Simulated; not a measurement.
Computed results, one entry a study.

```
Lattice dynamics of BN (F-43m)
1.0
     0.00000    1.81237    1.81237
     1.81237    0.00000    1.81237
     1.81237    1.81237    0.00000
B N
1 1
Direct
  0.00000 0.00000 0.00000
  0.75000 0.75000 0.75000
# method: DFT PBE, scalar-relativistic, plane waves, PAW
# program: unnamed code
# settings of one run: cutoff 420 eV, 10×10×10 k-mesh, fixed occupations
# cost: 3 runs, 2.2 s in all on 4 threads of Arm Neoverse V2, shared host (the runs of this entry)
# notes: These are harmonic frequencies at zero temperature: anharmonic shifts, linewidths and thermal expansion are left out.
# space group after relaxation (within 0.01 Å): F-43m
# volume per atom: 5.95 Å³
# gap on the k-mesh: 4.46 eV
# highest optical mode at the zone centre (no LO-TO term): 1026 cm⁻¹
# lowest optical zone-centre mode: 1026 cm⁻¹
# imaginary modes at Γ (the only wavevector solved): none
```

[Logs are printed without paths, hosts, clocks, repeated set-up lines and the standing remarks that a program may print on its own settings, such as how far it seeks lower states.]

[Hosts, paths, dates, database ids (printed as entryN), source tags and the programs' standing remarks are cut or masked in the printed files.]
